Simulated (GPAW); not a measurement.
# Se K-edge XANES of CdCu2GeSe4 (I-42m), part 2 of 2

What does one-electron theory with a core hole give for the Se K edge of CdCu2GeSe4 (I-42m)?

GPAW 26.7.0; X-ray absorption from dipole matrix elements to empty bands, plane-wave PAW LDA.

So far. Step 2 (Ground state of the crystal): The mesh shows no gap, so the system is treated as a metal and the core electron is put at the Fermi level (neutral cell).

### Step 4. Spectrum with XCH, Se atom 2

The holes are 6.9 Å apart. In GPAW the data set carries the hole's charge, so charge=0 means a charged cell and charge=-1 a neutral one. The excited electron is kept in the cell, where it fills the lowest empty states and screens the hole. After the field has converged, empty bands are computed with the density fixed and the dipole matrix elements are summed.

The absorber has 1 Ge at 2.38 Å, 2 Cu at 2.41 Å and 1 Cd at 2.65 Å (distorted tetrahedral, site symmetry m).

Contents of xas.py:

```python
import numpy as np
from ase import Atoms
from ase.parallel import parprint, paropen
from gpaw import GPAW, PW, FermiDirac, Mixer, MixerDif, setup_paths
from gpaw.test import gen
setup_paths.insert(0, '.')
gen('Se', name='fch1s', xcname='LDA', corehole=(1, 0, 1), write_xml=True)
from gpaw.mpi import world
world.barrier()

atoms = Atoms('Cd2Se8Ge2Cu4',
    cell=[[-2.8741, 2.8741, 5.52665],
     [2.8741, -2.8741, 5.52665],
     [5.7482, 5.7482, 0]],
    scaled_positions=[[0, 0, 0],
     [0.5, 0.5, 0.5],
     [0.1368, 0.5958, 0],
     [0.6368, 0.0958, 0.5],
     [0.6337, 0.6337, 0.2295],
     [0.1337, 0.1337, 0.7295],
     [0.5958, 0.1368, 0],
     [0.0958, 0.6368, 0.5],
     [0.1337, 0.1337, 0.2705],
     [0.6337, 0.6337, 0.7705],
     [0.5, 0.5, 0],
     [0, 0, 0.5],
     [0.5, 0, 0.25],
     [0, 0.5, 0.75],
     [0, 0.5, 0.25],
     [0.5, 0, 0.75]],
    pbc=True)
atoms.calc = calc = GPAW(legacy_gpaw=True, mode=PW(430), xc='LDA', setups={2: 'fch1s'},
    kpts={'size': (3, 3, 3), 'gamma': True}, occupations=FermiDirac(0.1),
    charge=-1, mixer=Mixer(0.1, 5, 50), maxiter=150,
    convergence={'density': 0.0001}, txt='scf.txt')
energy = atoms.get_potential_energy() + calc.get_reference_energy()
ef = calc.get_fermi_level()
out = dict(energy=energy, fermi=ef, forces=atoms.get_forces().tolist())
parprint(f'all-electron energy {energy:.4f} eV, Fermi level {ef:.4f} eV')
ev = np.array([[calc.get_eigenvalues(k, s) for k in range(len(calc.get_ibz_k_points()))] for s in range(calc.get_number_of_spins())])
out['homo'], out['lumo'], out['counts'] = ev[ev < ef].max(), ev[ev > ef].min(), sorted(set((ev < ef).sum((0, 2)).tolist()))
out['filled'] = (ev[:, 0] < ef).sum(1).tolist()

from ase.units import Ha
from gpaw.xas import dipole_matrix_elements
nb = int(calc.get_number_of_electrons() / 2) + 219
top, nb = nb, nb + 8 + nb // 12
nscf = calc.fixed_density(kpts={'size': (3, 3, 3), 'gamma': True}, nbands=nb,
    convergence={'bands': top, 'eigenstates': 1e-5}, maxiter=60, txt='nscf.txt')
cell = atoms.cell.array
ops = [cell.T @ U.T @ np.linalg.inv(cell.T) for U in nscf.wfs.kd.symmetry.op_scc]
E = np.arange(-6, 34, 0.1)
fwhm = np.interp(E, [4, 25], [2.33, 3.5])
Y, X, zero, highest = 0, 0, 1e9, 1e9
for spin in range(nscf.get_number_of_spins()):
    wfs = nscf.wfs
    A = dipole_matrix_elements(wfs.setups[2])
    eps = np.zeros((wfs.kd.nibzkpts, nb))
    d = np.zeros((3, A.shape[1], wfs.kd.nibzkpts, nb), complex)
    for kpt in wfs.kpt_u:
        if kpt.s == spin and 2 in kpt.P_ani:
            eps[kpt.k] = kpt.eps_n * Ha
            d[:, :, kpt.k] = (kpt.weight * wfs.nspins / 2) ** 0.5 * np.inner(A, kpt.P_ani[2])
    world.sum(eps)
    world.sum(d)
    T = np.einsum('amkn,bmkn->abkn', d, d.conj()).real
    T = sum(np.einsum('ai,ijkn,bj->abkn', R, T, R) for R in ops) / len(ops)
    empty = eps > ef
    zero, highest = min(zero, eps[empty].min()), min(highest, eps[:, top - 1].min())
    lines = [(eps, T, empty)] if spin == 0 else lines + [(eps, T, empty)]
for eps, T, empty in lines:
    f = np.einsum('aakn->akn', T).reshape(3, -1)
    x = eps.ravel() - zero
    w = np.interp(x, E, fwhm) / 2.35482
    g = np.exp(-0.5 * ((E[:, None] - x) / w) ** 2) / (w * (2 * np.pi) ** 0.5)
    Y = Y + (f * empty.ravel()) @ g.T
    X = X + (f * ~empty.ravel()) @ g.T
out.update(E=E.round(2).tolist(), xas=Y.tolist(), xes=X.tolist(), zero=zero, valid=highest - zero, nk=len(eps), nb=nb)
for i in range(0, len(E), 10):
    parprint(f'{E[i]:7.2f}', *(f'{v:10.3e}' for v in Y[:, i]))
import json
with paropen('out.json', 'w') as f:
    json.dump(out, f)
```

On the command line:

```
$ OMP_NUM_THREADS=1 mpirun -n 4 gpaw python xas.py
```

Numbers of over 12 decimals in the logs are rounded to 6 here.

Log:

```text
Input parameters:
  charge: -1
  convergence: {density: 0.0001}
  kpts: {gamma: True,
         size: (3, 3, 3)}
  maxiter: 150
  mixer: {backend: pulay,
          beta: 0.1,
          method: separate,
          nmaxold: 5,
          weight: 50}
  mode: {ecut: 430.0,
         name: pw}
  occupations: {fixmagmom: False,
                name: fermi-dirac,
                width: 0.1}
  setups: {2: fch1s}

Initialize ...

[... PAW data sets ...]

Reference energy: -1113368.163495  # eV

Spin-paired calculation

[... convergence settings ...]
Symmetries present (total): 2
  [... symmetry matrices ...]

27 k-points: 3 x 3 x 3 Monkhorst-Pack grid
10 k-points in the irreducible part of the Brillouin zone
       k-points in crystal coordinates                weights
   0:     0.00000000    0.00000000    0.00000000          1/27
   1:     0.00000000    0.00000000    0.33333333          2/27
   2:     0.00000000    0.33333333    0.00000000          2/27
   3:     0.00000000    0.33333333    0.33333333          4/27
   4:     0.33333333   -0.33333333    0.00000000          2/27
   5:     0.33333333   -0.33333333    0.33333333          4/27
   6:     0.33333333    0.00000000    0.00000000          2/27
   7:     0.33333333    0.00000000    0.33333333          4/27
   8:     0.33333333    0.33333333    0.00000000          2/27
   9:     0.33333333    0.33333333    0.33333333          4/27

Wave functions: Plane wave expansion
  Cutoff energy: 430.000 eV
  Number of coefficients (min, max): 7377, 7424
  Pulay-stress correction: 0.000000 eV/Ang^3 (de/decut=0.000000)
  Using FFTW library
  Wavefunction extrapolation:
    Improved wavefunction reuse through dual PAW basis

Occupation numbers: Fermi-Dirac:
  width: 0.1000  # eV

Eigensolver
   Davidson(niter=2)

Densities:
  Coarse grid: 35*35*40 grid
  Fine grid: 70*70*80 grid
  Total Charge: 0.000000

Density mixing:
  Method: separate
  Backend: pulay
  Linear mixing parameter: 0.1
  old densities: 5
  Width of damping distribution: 1.1
  Damping of long wavelength oscillations: 50

[... Hamiltonian set-up ...]
Number of atoms: 16
Number of atomic orbitals: 94
Number of bands in calculation: 79
Number of valence electrons: 125
Bands to converge: occupied

... initialized

Initializing position-dependent things.

Density initialized from atomic densities
Creating initial wave functions:
  79 bands from LCAO basis set

                         Se

               Se
                 Se Cd
           Ge         Cu
         Se            Se
             Cu            Cu
              Se        Se
                SeCu

                    Ge
           Cd

Atomic positions and initial magnetic moments

Positions:
   0 Cd     0.000000    0.000000    0.000000    ( 0.0000,  0.0000,  0.0000)
   1 Cd     2.874100    2.874100    5.526650    ( 0.0000,  0.0000,  0.0000)
   2 Se     1.319212   -1.319212    4.048824    ( 0.0000,  0.0000,  0.0000)
   3 Se     1.319212    4.428988    4.048824    ( 0.0000,  0.0000,  0.0000)
   4 Se     1.319212    1.319212    7.004476    ( 0.0000,  0.0000,  0.0000)
   5 Se     4.193312    4.193312    1.477826    ( 0.0000,  0.0000,  0.0000)
   6 Se    -1.319212    1.319212    4.048824    ( 0.0000,  0.0000,  0.0000)
[...]
13 Cu     5.748200    2.874100    2.763325    ( 0.0000,  0.0000,  0.0000)
  14 Cu     2.874100    0.000000    2.763325    ( 0.0000,  0.0000,  0.0000)
  15 Cu     2.874100    5.748200    2.763325    ( 0.0000,  0.0000,  0.0000)

Unit cell:
           periodic     x           y           z      points  spacing
  1. axis:    yes   -2.874100    2.874100    5.526650    35     0.1871
  2. axis:    yes    2.874100   -2.874100    5.526650    35     0.1871
  3. axis:    yes    5.748200    5.748200    0.000000    40     0.2032

  Lengths:   6.860376   6.860376   8.129182
  Angles:   90.000000  90.000000  72.665467

Effective grid spacing dv^(1/3) = 0.1953

iter:   1   -87.135306
iter:   2   -82.190487   -0.96  -1.17
iter:   3   -80.537040   -1.46  -1.28
iter:   4   -79.815603   -1.50  -1.38
iter:   5   -79.682886   -2.27  -1.57
iter:   6   -79.654062   -3.17  -1.79
iter:   7   -79.604383   -2.69  -1.95
iter:   8   -79.599196c  -3.56  -2.63
iter:   9   -79.598542c  -4.53  -2.81
iter:  10   -79.597536c  -4.13  -2.97
iter:  11   -79.597506c  -5.34  -3.28
iter:  12   -79.597443c  -5.77  -3.43
iter:  13   -79.597438c  -6.45  -3.63
iter:  14   -79.597416c  -6.10  -3.70
iter:  15   -79.597419c  -6.36  -4.07c
iter:  16   -79.597420c  -7.39  -4.37c
iter:  17   -79.597421c  -7.86c -4.54c

Converged after 17 iterations.

Dipole moment: (0.233728, -0.233728, -30.415205) |e|*Ang

Energy contributions relative to reference atoms: (reference = -1113368.163495)

Kinetic:       +109.498464
Potential:     -109.620489
External:        +0.000000
XC:             -79.641436
Entropy (-ST):   -0.104598
Local:           +0.218339
SIC:             +0.000000
--------------------------
Free energy:    -79.649720
Extrapolated:   -79.597421

Showing only first 2 kpts
 Kpt  Band  Eigenvalues  Occupancy
  0    60      4.92257    1.99948
  0    61      5.02911    1.99848
  0    62      5.04539    1.99821
  0    63      5.38000    1.95049

  1    60      4.65276    1.99996
  1    61      4.90721    1.99955
  1    62      5.60519    1.61120
[...]
Fermi level: 5.74736

No gap
No difference between direct/indirect transitions

Forces in eV/Ang:
  0 Cd    0.53849   -0.53849    0.36335
  1 Cd   -0.07663    0.07663    0.04867
  2 Se    0.93207   -0.93207   -1.22656
  3 Se    0.33193   -0.33193   -0.38536
  4 Se    0.49726    0.42329    0.54056
  5 Se    0.37226    0.56991    0.42961
  6 Se   -0.49711    0.49711   -0.58564
[...]
13 Cu   -0.25532   -0.40453   -0.39482
 14 Cu    0.40453    0.25532   -0.39482
 15 Cu   -0.01036    0.02824    0.03526
Scalar-relativistic atomic LDA calculation for Se (Selenium, Z=34)
Core hole in 1s state (1s occupation: 1.0)
600 radial gridpoints.
|------------------------------------------------|
|------------------------------------------------|
[... the atom generator's iteration count ...]

Energy contributions:
-------------------------
Kinetic:    +1992.176532
XC:           -74.936171
Potential:  -3877.301897
-------------------------
Total:      -1960.061536

state      eigenvalue         ekin         rmax
-----------------------------------------------
1s^1.0 :  -473.814066   594.491378        0.029
2s^2.0 :   -62.777713   119.273514        0.162
2p^6.0 :   -56.419235   117.661311        0.128
3s^2.0 :    -8.945456    28.579454        0.490
3p^6.0 :    -6.765340    26.386029        0.482
3d^10.0:    -2.900021    21.587394        0.429
4s^2.0 :    -1.105925     4.504829        1.414
4p^4.0 :    -0.649487     3.202895        1.619
-----------------------------------------------
(units: Bohr and Hartree)

Generating PAW setup
Kinetic energy of the core from tauc = 1992.701229521997
Cutoffs:
rc(s)=1.600
rc(p)=1.900
rc(d)=1.600
rc(vbar)=1.440
rc(comp)=1.600
rc(nct)=1.900

Kinetic energy of the core states: 1970.355293
Charge: 1.0
Core electrons: 27.0
Valence electrons: 6.0
Pseudo-core charge: 0.688517
Shape function alpha=3.906
Pseudo-electron charge 7.123653
state    eigenvalue         norm
--------------------------------
4s(2) :    -1.105925     1.147115
*s    :    -0.105925
4p(4) :    -0.649487     1.035227
*p    :     0.350513
*d    :     0.000000
--------------------------------

Diagonalizing with gridspacing h=0.050

state   all-electron     PAW
-------------------------------
4s:      -1.105925    -1.106630
4p:      -0.649487    -0.650084
*d:                   -0.134651
*f:                   -0.017877
-------------------------------
all-electron energy -1113447.7609 eV, Fermi level 5.7474 eV
[...]
31.00  8.200e-08  8.200e-08  7.484e-08
  32.00  8.872e-08  8.872e-08  7.993e-08
  33.00  9.201e-08  9.201e-08  8.497e-08
```

The job ended after 5.2 min (4 MPI ranks of Arm Neoverse V1, shared host; peak memory 0.49 GiB).

The Se K spectrum, Se atom 2, excited-electron core hole (neutral cell) (energy from the lowest empty level; intensity scaled to a mean of 1 over the first 20 eV; polarised curves are means over the symmetry-equivalent atoms):

```
E (eV)  isotropic  ε ⊥ c  ε ∥ c
  -2.0       0.04   0.03   0.04
  -1.4       0.12   0.12   0.13
  -0.8       0.30   0.28   0.33
  -0.2       0.54   0.52   0.58
   0.4       0.77   0.75   0.81
   1.0       0.94   0.93   0.95
   1.6       1.04   1.05   1.03
   2.2       1.14   1.15   1.12
   2.8       1.24   1.25   1.22
   3.4       1.33   1.34   1.29
   4.0       1.37   1.40   1.31
   4.6       1.36   1.40   1.27
   5.2       1.34   1.39   1.24
   5.8       1.34   1.38   1.26
   6.4       1.33   1.35   1.28
   7.0       1.27   1.27   1.27
   7.6       1.19   1.17   1.22
   8.2       1.10   1.08   1.14
   8.8       1.00   0.98   1.04
   9.4       0.88   0.86   0.92
  10.0       0.76   0.75   0.80
  10.6       0.70   0.68   0.73
  11.2       0.69   0.69   0.70
  11.8       0.72   0.73   0.70
  12.4       0.77   0.79   0.73
  13.0       0.82   0.86   0.76
  13.6       0.87   0.91   0.79
  14.2       0.92   0.96   0.83
  14.8       0.95   0.99   0.88
  15.4       0.96   0.98   0.92
  16.0       0.94   0.94   0.96
  16.6       0.91   0.89   0.97
  17.2       0.88   0.85   0.96
  17.8       0.86   0.83   0.92
  18.4       0.86   0.84   0.89
  19.0       0.86   0.86   0.86
  19.6       0.87   0.88   0.86
  20.2       0.89   0.89   0.88
  20.8       0.90   0.90   0.91
  21.4       0.91   0.89   0.94
  22.0       0.92   0.89   0.97
  22.6       0.92   0.89   0.98
  23.2       0.93   0.91   0.97
  23.8       0.93   0.92   0.95
  24.4       0.94   0.94   0.92
  25.0       0.94   0.95   0.91
  25.6       0.94   0.95   0.90
  26.2       0.92   0.94   0.90
  26.8       0.90   0.91   0.89
  27.4       0.87   0.87   0.88
  28.0       0.84   0.83   0.85
  28.6       0.81   0.81   0.83
  29.2       0.80   0.80   0.80
  29.8       0.80   0.81   0.79
  30.4       0.83   0.84   0.79
  31.0       0.86   0.89   0.81
  31.6       0.90   0.93   0.84
```

Main maxima below 30 eV (height): 4.2 eV (1.37), 15.2 eV (0.96) and 25.0 eV (0.94). A K edge sees empty p states on the absorber.

The energy difference (zero at 12672 eV) isn't read as a photon energy: for so heavy an absorber the terms left out (the hole's spin, the functional's error) amount to tens of eV or more.

### Step 5. Results

- absorber and edge: Se K, atom 2 of the ground-state input (counted from 1)
- surroundings: 1 Ge at 2.38 Å, 2 Cu at 2.41 Å and 1 Cd at 2.65 Å (distorted tetrahedral, site symmetry m)
- highest intensity below 24 eV: 4.2 eV above the zero, height 1.37

In words: The Se K edge of atom 2, with 1 Ge at 2.38 Å, 2 Cu at 2.41 Å and 1 Cd at 2.65 Å (distorted tetrahedral, site symmetry m), has its highest intensity of the first 24 eV at 4.2 eV above the zero, 1.4 times the mean level of the first 20 eV (Gaussian full width 2.33 eV up to 4 eV, rising linearly to 3.5 eV at 25 eV). The script folds with a Gaussian, whereas the core hole's own line is a Lorentzian, so the onset is too steep and the first peak too high. The unit cell's mesh shows no gap over 0.35 eV. That is right for a metallic compound; for a small-gap or correlated insulator it would be the fault of the functional or of the assumed magnetic order, and the hole would be screened too well. The structure is a published determination, not relaxed.

[Banner, clock and machine lines of the logs are left out without a mark of their own.]

[Logs are printed without paths, hosts, clocks, repeated set-up lines and the standing remarks that a program may print on its own settings, such as how far it seeks lower states.]

[Hosts, paths, dates, database ids (printed as entryN), source tags and the programs' standing remarks are cut or masked in the printed files.]

[Lists of maxima count a maximum above −3 eV only where it reaches 4 % of the highest in the window and stands out from its surroundings by 2 % of it (1.5 % where it reaches 55 %); shoulders and weaker maxima are passed over, and of the rest the first, up to two pre-edge ones and the few strongest are named.]
